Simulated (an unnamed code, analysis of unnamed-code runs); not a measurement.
Some values are withheld and marked by numbers in brackets.

**GdTaO4 (P2/c): a line between two O sites for an added hole**

The cell holds 48 atoms: 8 Gd, 8 Ta and 32 O. Cell: a = 9.594 Å, b = 8.870 Å, c = 9.594 Å, α = 112.1°, β = 110.2°, γ = 109.4°. It derives from GdTaO4 (space group P2/c). Nearest the centre at fractional (0.612, 0.405, 0.469): O21 at 1.29 Å, O35 at 1.34 Å, Ta16 at 1.69 Å, Gd7 at 2.09 Å, O28 at 2.44 Å, O32 at 2.61 Å, O31 at 2.80 Å, Ta9 at 2.93 Å. The cell carries charge +1.

- method: plane-wave PAW DFT, PBEsol+U; relaxation of all atoms of a supercell at fixed charge in a uniform background; PAW set soft_1 (and 3 further levels or steps)
- program: the unnamed code and analysis of the unnamed code runs 0.2.0
- settings of one run: cutoff 420 eV, 1×1×1 k-mesh, smearing width 0.01 eV, sites (20, 34), host order antiferromagnetic in the unit cell, high spin, PAW set soft 1, cell from the host's, relaxed in a run of its own, Hubbard terms Gd f U_eff 6 eV; O p U_eff 5 eV
- cost: 14 runs, 6.2 min in all on 8 threads of Arm Neoverse V2, shared host (the runs of this entry)
- notes: The cell carries charge +1 in a uniform background. One k-point samples the zone, so gaps and level spacings can miss the band edges. A straight line need not be the lowest path, so the true barrier at this U can be lower, or higher if the ends can still break their symmetry. The magnetic order was assumed and need not be the ground state. Limits: sampling at the zone centre alone can move energies of charged and open-shell states by tenths of an eV or more in cells of this size; the images are only 8.9 Å apart; gap and trapping depend on the U chosen (Gd f 6.0 eV, O p 5.0 eV); spin–orbit coupling, which can matter with heavy atoms, is left out.
- barrier forward: [1]
- barrier backward: 0.55 eV
- distance of the two sites without the carrier: 2.68 Å
- carrier at the midpoint: on one site

Fill in the bracketed values.

[1] barrier forward (GdTaO4 (hole on O)): 0.32 eV. On this line the hole must cross 0.32 eV to hop 2.68 Å; the second site lies 0.23 eV lower, and the way back costs 0.55 eV.

[Hosts, paths, dates, database ids (printed as entryN), source tags and the programs' standing remarks are cut or masked in the printed files.]
